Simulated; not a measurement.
Records of electronic-structure calculations.

## Vibrations at H_O in Na2WO4 (Fd-3m)

The cell holds 56 atoms: 16 Na, 8 W, 31 O and 1 H. Cell: a = 9.109 Å, b = 9.109 Å, c = 9.109 Å, α = 90.0°, β = 90.0°, γ = 90.0°. It derives from Na2WO4 (space group Fd-3m). Nearest the centre at fractional (0.387, 0.387, 0.387): H53 at 0.19 Å, W24 at 1.93 Å, Na9 at 2.57 Å, Na1 at 2.57 Å, Na5 at 2.58 Å, O42 at 2.96 Å, O52 at 2.96 Å, O47 at 2.97 Å. The cell carries charge +1.

* method: plane-wave PAW DFT, PBEsol; finite-displacement force constants among the atoms nearest to a defect, the others at rest
* program: unnamed code
* settings: cutoff 420 eV, 1×1×1 k-mesh, smearing width 0.01 eV, host energy dense -2208.09 eV/atom, host miss at planned k 0.00294519 eV/atom, planned k 1x1x1 Gamma-centred, sites displaced 5, cell from the host's, relaxed in a run of its own
* cost: 1 run, 2.6 min in all on 4 threads of Arm Neoverse V2, shared host (the runs of this entry)
* notes: The cell carries charge +1 in a uniform background. One k-point samples the zone, so gaps and level spacings can miss the band edges. Limits: harmonic modes at zero temperature, the far atoms held, one cell of 56 atoms sampled at the zone centre, and PBEsol’s own bond lengths, which move frequencies by a few per cent.
* atoms displaced: 5
* highest modes: 1911, 653 (2 modes), 315 (2 modes), 234 cm⁻¹
* highest mode lies on: H53, share 0.99

The highest mode among the displaced atoms lies at 1911 cm⁻¹, with a share of 0.99 on H53. More than 3 % above the host's highest zone-centre mode (925 cm⁻¹, from a linear-response run of the host's unit cell, which may be at another functional or a lower cutoff, so it is good to some per cent) lie 1911 cm⁻¹ (H53). A mode above the host's spectrum can't spread into the crystal, and holding atoms can only lower the highest mode, so that one is local unless the host has higher modes off the zone centre.

[Hosts, paths, dates, database ids (printed as entryN), source tags and the programs' standing remarks are cut or masked in the printed files.]
